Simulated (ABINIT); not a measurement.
An input for ABINIT 10.8.3 (CaF2 (Fluorite)):

```
acell 3*1.0 Angstrom
rprim 
  0.000000000000 2.731000000000 2.731000000000
  2.731000000000 0.000000000000 2.731000000000
  2.731000000000 2.731000000000 -0.000000000000
ntypat 2
znucl 20 9
natom 3
typat 1 2 2
xred 
  0.000000000000 0.000000000000 0.000000000000
  0.250000000000 0.250000000000 0.250000000000
  0.750000000000 0.750000000000 0.750000000000
pp_dirpath "pseudos"
pseudos "Ca.upf, F.upf"
ecut 36
ngkpt 4 4 4
nshiftk 1
shiftk 0 0 0
kptopt 1
chksymbreak 0
istwfk *1
occopt 1
irdwfk 1
optdriver 4
nband 118
gwcalctyp 10
ecutsigx 36
symsigma 1
nkptgw 8
kptgw 
  0.0000000000 0.0000000000 0.0000000000
  0.2500000000 0.0000000000 0.0000000000
  0.5000000000 0.0000000000 0.0000000000
  0.2500000000 0.2500000000 0.0000000000
  0.5000000000 0.2500000000 0.0000000000
  -0.2500000000 0.2500000000 0.0000000000
  0.5000000000 0.5000000000 0.0000000000
  -0.2500000000 0.5000000000 0.2500000000
bdgw 
  7 18
  7 18
  7 18
  7 18
  7 18
  7 18
  7 18
  7 18
ecuteps 6
irdscr 1
ppmodel 1
irdqps 1
indata_prefix "in"
outdata_prefix "out"
tmpdata_prefix "tmp"
```

```sh
OMP_NUM_THREADS=1 mpirun -n 4 abinit run.abi > log
```

Question: Estimate wall time and host memory on 4 MPI ranks of Arm Neoverse V1, shared host.

It took 1.8 min; on shared hardware allow 53 s to 3.5 min. Peak host memory was 1.0 GiB.

[Paths, hosts, dates, memory and timing lines, banners, echoed tables and standing remarks are left out of the program output.]

[Logs are printed without paths, hosts, clocks, repeated set-up lines and the standing remarks that a program may print on its own settings, such as how far it seeks lower states.]

[Runs of the session that timed out or met a known fault of the program may be left out.]

[Hosts, paths, dates, database ids (printed as entryN), source tags and the programs' standing remarks are cut or masked in the printed files.]

[G0W0 gaps are taken among the corrected bands and points alone; a level outside them can change the order at an edge.]

[Where the unnamed code stands beside ABINIT at settings called matched, ABINIT's density can come from a denser mesh and the files from another edition; pairs whose starting gaps differed by over 0.03 eV were left out, so agreement reads better than it is.]
